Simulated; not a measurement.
# The (100) face of rock-salt TaN (12-atom slab): surface electronic structure, part 2 of 3

Aim: the bands that angle-resolved photoemission would see on the (100) face of rock-salt TaN (12-atom slab), and the vacuum level. Spin–orbit coupling is left out of the bands unless a step names it.

DFT, PBEsol, plane-wave PAW, scalar-relativistic; PAW set soft_1.

So far, work function, upper face (eV): step 2 (relaxing the atoms) 3.16.

## 3. Bands by layer

The main run: bands along the zone's path, each state's share in the top and middle regions, the DOS and the planar potential.

input.yaml

```yaml
crystal:
  lattice:
    - [3.0815713524, 0.0, 0.0]
    - [-3.0815713524, 3.0815713524, 0.0]
    - [0.0, 0.0, 23.895]
  atoms:
    - { symbol: "N", position: [1.0, 1.0, 0.7384423732] }
    - { symbol: Ta, position: [1.0, 0.5, 0.7234852355], spin: -0.6 }
    - { symbol: "N", position: [1.0, 0.5, 0.6366437139] }
    - { symbol: Ta, position: [1.0, 1.0, 0.6405720963], spin: -0.6 }
    - { symbol: "N", position: [1.0, 1.0, 0.545595313] }
    - { symbol: Ta, position: [1.0, 0.5, 0.545595313], spin: -0.6 }
    - { symbol: "N", position: [1.0, 0.5, 0.454404687] }
    - { symbol: Ta, position: [1.0, 1.0, 0.454404687], spin: -0.6 }
    - { symbol: "N", position: [1.0, 1.0, 0.3633560601] }
    - { symbol: Ta, position: [1.0, 0.5, 0.3594276604], spin: -0.6 }
    - { symbol: Ta, position: [1.0, 1.0, 0.276514341], spin: 0.6 }
    - { symbol: "N", position: [1.0, 0.5, 0.2615573085] }
magnetization:
  spin_polarized: true
kpoints:
  mp_grid: { grid: [12, 12, 1] }
scf:
  occupations: { method: fermi_dirac, width: 0.02 }
  n_extra_bands: 11
hamiltonian:
  xc: pbesol
  pseudopotentials: { kind: paw, paw: { folder: soft_1 }, xc_functional: pbe }
output:
  forces: true
  write_potential: true
  volumetric_format: []
  dos:
    projected: true
    de: 0.05
    e_range: [-30, 12]
    method: { smearing: { sigma: 0.12, scheme: gaussian } }
  eigenstates:
    kpoints:
      - [0.5, 0.0, 0.0]
      - [0.45, 0.0, 0.0]
      - [0.4, 0.0, 0.0]
      - [0.35, 0.0, 0.0]
      - [0.3, 0.0, 0.0]
      - [0.25, 0.0, 0.0]
      # [... 22 more points ...]
      - [0.07142857, 0.07142857, 0.0]
      - [0.03571429, 0.03571429, 0.0]
    e_range: [-8.0, 6.0]
    unfold:
      supercell_matrix: [[1, 0, 0], [0, 1, 0], [0, 0, 1]]
      layers:
        axis: 3
        edges: [0.106611, 0.40888, 0.40898, 0.592983, 0.593083, 0.905841]
```

Command:

```console
> dft run input.yaml --threads 4 --pin off --max-ram 11264MiB --backend cpu --events-out ev --progress --plain --runs-dir out
```

Numbers of over 12 decimals in the logs are rounded to 6 here.

What it wrote:

```text
[...]
Crystal: 12 atoms, lattice volume = 226.909 Å³
Basis set: ecut = 420 eV, 4439 PW (Γ), exchange–correlation on 48×60×320 points (8 copies of the dense FFT grid, shifted against one another)
Bands: 65, of which v1, the nominal top of the filled ones, is band 54 counted from 1 (53 counted from 0)
Symmetry: 8 space group operations
[...]
k-points: 28 of 144
[...]
Starting moments: Σ|m| = 3.6 μB on 6 of 12 sites
[...]
SCF iter   1: F=—  HF=-61137.252805 eV  |F-HF|=—  |Δ(HF+E_count)|=         —  Δρ=5.77e-2 (↑5.44e-2 ↓5.77e-2)  dr2=3.85e1  dr2_m=2.72e-1  M=-0.203 μB ∫|m|=0.509 μB  β_m=0.30  ethr=3.10e-3  ⟨swp⟩=9.2  Hψ=17397  notcnv=0
[...]
SCF iter  12: F=-61126.459941 eV  HF=-61126.459941 eV  |F-HF|=3.38e-9  |Δ(HF+E_count)|=   3.69e-9  Δρ=3.49e-7 (↑2.66e-7 ↓3.49e-7)  dr2=7.69e-10  dr2_m=9.40e-11  M=0.000 μB ∫|m|=0.000 μB  ethr=3.96e-12  ⟨swp⟩=21.2  Hψ=32969  notcnv=0
SCF 1 converged in 12 iterations: F = -61126.459941 eV  dr2 = 7.69e-10
[...]
NSCF: frozen V_eff on 30 k-points
SCF converged after 12 iterations
Magnetization: 0.0000 μB (54.0000 up, 54.0000 down)
Absolute magnetization: 0.0000 μB (∫|ρ↑−ρ↓|, with the PAW one-centre terms)
[...]
Per-site moments (μB) at R_I (Å): [(3.427502937336743e-6, 0.910848), (-2.255578642656853e-6, 0.855970), (2.4863450978063104e-7, 0.855970), (4.584948850413965e-7, 0.899671), (-2.4765612868467014e-7, 0.898837), (5.642978670139755e-7, 0.897436), (-6.846347757839518e-7, 0.898837), (1.1367440505403911e-6, 0.897438), (-7.843781138738784e-7, 0.855972), (1.3648967628192957e-6, 0.899671), (2.1973153337956514e-8, 0.855972), (-1.397961062584383e-6, 0.910848)]
Free energy (F): -61126.459941 eV
[...]
Internal energy: -61126.453250 eV  (E = F + TS)
E sigma→0 (E₀):  -61126.456596 eV
Entropy (-TS):   -0.006691 eV (-0.558 meV/atom)
Fermi energy:    10.582586 eV
[...]
--- Forces (eV/Å), atoms counted from 1 ---
  atom   1  N     -0.00000000     0.00000000    -0.07003811
  atom   2  Ta     0.00000000     0.00000000    -0.05640786
  atom   3  N     -0.00000000     0.00000000     0.05405516
  atom   4  Ta     0.00000000     0.00000000     0.02509423
  atom   5  N     -0.00000000     0.00000000     0.98947892
  atom   6  Ta    -0.00000000     0.00000000    -0.97052021
  atom   7  N      0.00000000    -0.00000000    -0.98952045
  atom   8  Ta     0.00000000     0.00000000     0.97047782
  atom   9  N      0.00000000    -0.00000000    -0.05406182
  atom  10  Ta     0.00000000    -0.00000000    -0.02509576
  atom  11  Ta     0.00000000    -0.00000000     0.05649781
  atom  12  N      0.00000000     0.00000000     0.07005064
  max |Σ_I F_I| component: 1.04e-5 eV/Å
--- Band table (eV; the first three rows and the last of 56) ---
  k-point 0 ↑: bands = [... 50 lower, 7.2716, 7.2716, 8.1024, 8.4074, 8.8186, 8.8186, 9.7677, 9.7677, ... 7 higher]
  k-point 1 ↑: bands = [... 50 lower, 7.2062, 7.7929, 8.5481, 8.8046, 8.8695, 8.8790, 9.7034, 9.7468, ... 7 higher]
  k-point 2 ↑: bands = [... 50 lower, 7.8692, 8.6115, 8.9338, 9.0884, 9.4701, 9.5269, 9.7708, 9.8889, ... 7 higher]
  k-point 27 ↓: bands = [... 50 lower, 7.1836, 7.1836, 9.1984, 9.1984, 11.7798, 11.7798, 12.6143, 12.6144, ... 7 higher]
```

It took 52 s on 4 threads of AMD EPYC 9B45 (Zen 5), shared host; peak memory 1.3 GiB.

In the SCF lines HF is the Harris–Foulkes energy and dr2 the Hartree energy of the density residual, in eV; the loop may stop once dr2 is under the threshold and the program's other checks hold. Hψ counts applications of the Hamiltonian.

This step gave:

| Quantity | Value |
| --- | --- |
| free energy | -61126.4599 eV |
| energy at zero smearing | -61126.4566 eV |
| smearing term TS | 0.006691 eV |
| zero of energy | Fermi level |
| share of occupied states in no projected shell | 0.0079 of the occupied states in the window |
| DOS at the Fermi level | 4.539 states/eV/cell |
| work function, upper face | 3.170 eV |
| work function, lower face | 3.170 eV |

A(k,E), total, spin up over k along the path and E. Zero: Fermi level.

Ten even steps from '_' (0.0 eV⁻¹) to '@' (12.5 eV⁻¹), each cell a mean:
```
______..--::::--::----::==--....________..==::::------------
________==--........::......::__..______..::==........::....
________::::......__::::::--....__..______..--......__--::::
______....::::..::::::--..__..::..__..--::--::::::..--::--__
__....--__::::::::----::____..__::....__..__..--::::==--..__
::::..____..--..__..::__________....____..__--::..__::..____
____..______..--====::________..__....______..::==++::..____
____..____::--::::..::________..__..::::....--::::::..::____
________..__..__....__________________..____..........______
____....____::....::____________......::....__::......______
----..____....--**::__________________________::++==..______
....____..____--::--________________..________..--==________
::..__..______::::..__________________________..::::________
____::______====--==______________..__________==--==::______
====--::::--==**@@==..__________::----::....--==%%##--______
**++--++==**==##++==++..______--::--..__::--==++##++====____
##++--::::--++==--==::==--==--__::..--..::--====----==--==--
..----::::--**--::++--..--::::--::--==--::----++::--**..::::
..::----==++--____..++....::..::------++==::++--____--==..::
%%######**++::____..====::----==**##**++==++--..____::==--::
--::::--::::........--%%==::==**++--==++++==--......::++##--
__::..::::::..........::%%@@##----..__------::..........==@@
```
Columns: k along the path (Å⁻¹) from 0 to 5.76 (not evenly spaced); rows upwards: E (eV) from -7.7 to 0.66.

A(k,E), total, spin dn over k along the path and E. Zero: Fermi level.

Ten even steps from '_' (0.0 eV⁻¹) to '@' (12.5 eV⁻¹), each cell a mean:
```
______..--::::--::----::==--....________..==::::------------
________==--........::......::__..______..::==........::....
________::::......__::::::--....__..______..--......__--::::
______....::::..::::::--..__..::..__..--::--::::::..--::--__
__....--__::::::::----::____..__::....__..__..--::::==--..__
::::..____..--..__..::__________....____..__--::..__::..____
____..______..--====::________..__....______..::==++::..____
____..____::--::::..::________..__..::::....--::::::..::____
________..__..__....__________________..____..........______
____....____::....::____________......::....__::......______
----..____....--**::__________________________::++==..______
....____..____--::--________________..________..--==________
::..__..______::::..__________________________..::::________
____::______====--==______________..__________==--==::______
====--::::--==**@@==..__________::----::....--==%%##--______
**++--++==**==##++==++..______--::--..__::--==++##++====____
##++--::::--++==--==::==--==--__::..--..::--====----==--==--
..----::::--**--::++--..--::::--::--==--::----++::--**..::::
..::----==++--____..++....::..::------++==::++--____--==..::
%%######**++::____..====::----==**##**++==++--..____::==--::
--::::--::::........--%%==::==**++--==++++==--......::++##--
__::..::::::..........::%%@@##----..__------::..........==@@
```
Columns: k along the path (Å⁻¹) from 0 to 5.76 (not evenly spaced); rows upwards: E (eV) from -7.7 to 0.66.

A(k,E), top over k along the path and E. Zero: Fermi level.

Ten even steps from '_' (0.0 eV⁻¹) to '@' (6.8 eV⁻¹), each cell a mean:
```
______..==----==----==::==--....________::++----==----------
________++--::......--::..::--....______..::**::....::--::::
________::--::::..__------++..::__..____....==..::....==--==
______....----::--==----::__::--..__..--::--::----::==::--__
__....--..::------++==--____....--....__..__..++----**--::__
::::..____..==..__..::________....::____..__----..__::::____
____::____....======::________..__..::______..::==**--..____
____..____::------::--________..__..::==..::==::----..--____
__....__..__....::..____________..____....__..::......______
__....::__..--::..::____________....::--....__--....::______
==--::____....++@@--____________..____________::@@**..______
::..____..____++==++________________::________::==##________
--::__..______......______________..____________......______
__..--..____##++--++..____________..________..**==++==______
##**++====++++**@@++--________..==**++==--..**++%%**++..____
@@%%**@@%%@@**%%%%**@@::____..++==**::..--++****%%%%++%%..__
%%**==::::==++++--==::%%**##++..--..++::--++++**========##**
..----::::==++----**--::**==--++----++**----==++--==##..====
__..==++++**==____..**..::==--::==++==++==--++--____--++..--
####**##**--::____..==--::----==****++====**--..____::==----
==----::....::::::::--%%--::::++++--++++**--::..::::--++**::
__::::------::..__....::##%%**==--....--==----..__..::..++%%
```
Columns: k along the path (Å⁻¹) from 0 to 5.76 (not evenly spaced); rows upwards: E (eV) from -7.7 to 0.66.

A(k,E), middle over k along the path and E. Zero: Fermi level.

Ten even steps from '0' (0.0 eV⁻¹) to '9' (13.6 eV⁻¹), each cell a mean:
```
000111221222331100001212222223
000031001000101010001110100010
000011000001000100000010000110
000011000003000100121210000220
001201100120000011100001001100
221001100010000000000011001100
000000022210000000000001232000
000001201010000000110021001100
000000000000000000000001000000
000000110100000000011001010000
211000211100000000000001101000
000000000000000000000000000000
000000023100000000000001320000
000000023100000000000001230000
010000148300000000000002770000
100002152210000000000013322000
522111321310000001000022223000
121111511320000012200214123100
122113200141000121243132002300
767545200134122357654430002321
311332000037525642334340001573
010111022101696210012211220038
```
Columns: k along the path (Å⁻¹) from 0 to 5.76 (not evenly spaced); rows upwards: E (eV) from -7.7 to 0.66.

Peaks of A(k,E) at the labelled points: for each region the eleven nearest the zero at most, each over 6 % of that point's highest, and the highest may be left out; weight and spread sum the levels within three half widths or 0.3 eV, so near peaks share levels. Peaks of the spectral function, the first 40 of 97 rows:

| point | weight on | E (eV) | A (1/eV) | weight near the peak | rms spread of levels (eV) |
| --- | --- | --- | --- | --- | --- |
| (½,0) | total | -5.72 | 48.61 | 8 | 0.009 |
| (½,0) | total | -5.22 | 29.02 | 12 | 0.114 |
| (½,0) | total | -5.06 | 31.74 | 12 | 0.114 |
| (½,0) | total | -4.94 | 30.62 | 12 | 0.114 |
| (½,0) | total | -3.96 | 25.89 | 4 | 0 |
| (½,0) | total | -3.4 | 25.79 | 4 | 0 |
| (½,0) | total | -1.38 | 25.37 | 4 | 0 |
| (½,0) | top | -6.78 | 9.935 | 2.916 | 0.081 |
| (½,0) | top | -5.72 | 14.64 | 2.384 | 0.009 |
| (½,0) | top | -5.22 | 12.49 | 5.411 | 0.112 |
| (½,0) | top | -5.06 | 15.07 | 5.411 | 0.112 |
| (½,0) | top | -4.94 | 13.51 | 5.411 | 0.112 |
| (½,0) | top | -3.96 | 11.57 | 1.794 | 0 |
| (½,0) | top | -3.4 | 7.801 | 1.204 | 0 |
| (½,0) | top | -1.38 | 6.645 | 1.047 | 0 |
| (½,0) | middle | -6.68 | 23.59 | 6.125 | 0.094 |
| (½,0) | middle | -5.74 | 19.43 | 3.208 | 0.009 |
| (½,0) | middle | -5.22 | 3.987 | 1.163 | 0.134 |
| (½,0) | middle | -4.94 | 3.556 | 1.163 | 0.134 |
| (½,0) | middle | -3.96 | 2.76 | 0.413 | 0 |
| (½,0) | middle | -3.4 | 10.15 | 1.586 | 0 |
| (½,0) | middle | -1.38 | 12.06 | 1.904 | 0 |
| Γ | total | -4.54 | 16.13 | 6 | 0.086 |
| Γ | total | -4.18 | 26.46 | 4 | 0 |
| Γ | total | -3.32 | 52.1 | 10 | 0.051 |
| Γ | total | -2.48 | 13.54 | 2 | 0 |
| Γ | total | -2.18 | 13.57 | 2 | 0 |
| Γ | total | -1.76 | 25.77 | 4 | 0 |
| Γ | total | -0.82 | 25.52 | 4 | 0 |
| Γ | total | -0.16 | 13.3 | 2 | 0 |
| Γ | total | 0.22 | 13.93 | 4 | 0.12 |
| Γ | total | 0.46 | 14.33 | 4 | 0.12 |
| Γ | top | -4.54 | 4.226 | 0.617 | 0.048 |
| Γ | top | -4.18 | 4.274 | 0.622 | 0 |
| Γ | top | -3.32 | 25.27 | 4.371 | 0.036 |
| Γ | top | -2.48 | 6.333 | 0.949 | 0 |
| Γ | top | -2.18 | 4.854 | 0.711 | 0 |
| Γ | top | -1.76 | 7.755 | 1.197 | 0 |
| Γ | top | -0.82 | 10.69 | 1.68 | 0 |
| Γ | top | -0.16 | 4.93 | 0.746 | 0 |

The DOS has structure finer than the step of the table below, so its rows give means over 1 eV, whole bins alone (the curve runs from -20.5 to 0.475 eV). Peaks (eV: height): total -16.8: 6.81, -6.9: 13.5, -6.1: 9.14, -5.3: 9.61; N 2p -8.3: 3.06, -6.9: 8.52, -6.1: 5.55, -5.3: 6.24; Ta 5d -6.7: 4.27, -6.1: 3.19, -5.0: 3.23, -0.6: 4.09; Ta 6s -17.7: 0.570, -17.3: 0.867, -8.9: 0.691, -8.3: 0.688; Ta 6p* -16.8: 0.216, -6.9: 0.437, -5.7: 0.211, -5.2: 0.264.

* holds the states left over by the projection beside any projected weight of its own. DOS against E, zero at the Fermi level; means over each step; values in states/eV/cell:

| E (eV) | total | N 2p | Ta 5d | Ta 6s | Ta 6p* | N 2s |
| --- | --- | --- | --- | --- | --- | --- |
| -20 | 0 | 0 | 0 | 0 | 0 | 0 |
| -19 | 0.0990 | 2.8e-4 | 0.00127 | 0.0506 | 0.00120 | 0.0455 |
| -18 | 1.23 | 0.00746 | 0.145 | 0.370 | 0.0308 | 0.673 |
| -17 | 5.63 | 0.0215 | 1.22 | 0.527 | 0.166 | 3.69 |
| -16 | 3.44 | 0.0221 | 0.613 | 0.300 | 0.0836 | 2.42 |
| -15 | 1.60 | 0.0124 | 0.221 | 0.0835 | 0.0383 | 1.24 |
| -14 | 0 | 0 | 0 | 0 | 0 | 0 |
| -13 | 0 | 0 | 0 | 0 | 0 | 0 |
| -12 | 0 | 0 | 0 | 0 | 0 | 0 |
| -11 | 9.7e-4 | 4.4e-4 | 3.5e-4 | 1.7e-4 | 5.2e-6 | 7.0e-6 |
| -10 | 0.999 | 0.474 | 0.342 | 0.158 | 0.0105 | 0.0151 |
| -9 | 3.45 | 1.81 | 1.06 | 0.462 | 0.0512 | 0.0698 |
| -8 | 4.89 | 2.79 | 1.46 | 0.470 | 0.0977 | 0.0779 |
| -7 | 11.4 | 6.99 | 3.78 | 0.214 | 0.286 | 0.127 |
| -6 | 8.13 | 5.03 | 2.71 | 0.0917 | 0.176 | 0.118 |
| -5 | 6.67 | 4.10 | 2.30 | 0.0569 | 0.162 | 0.0468 |
| -4 | 1.23 | 0.684 | 0.503 | 0.00572 | 0.0225 | 0.0101 |
| -3 | 2.25 | 0.778 | 1.40 | 0.0144 | 0.0363 | 0.0188 |
| -2 | 2.67 | 0.595 | 1.97 | 0.0404 | 0.0446 | 0.0228 |
| -1 | 4.41 | 0.857 | 3.33 | 0.0816 | 0.0963 | 0.0445 |

(Part 2 of 3 ends here.)

[Logs are printed without paths, hosts, clocks, repeated set-up lines and the standing remarks that a program may print on its own settings, such as how far it seeks lower states.]

[Hosts, paths, dates, database ids (printed as entryN), source tags and the programs' standing remarks are cut or masked in the printed files.]

[Maps of the electrostatic potential energy from the program leave out the sawtooth potential of an applied field or a dipole correction, so their vacuum need not be flat; work functions include it.]
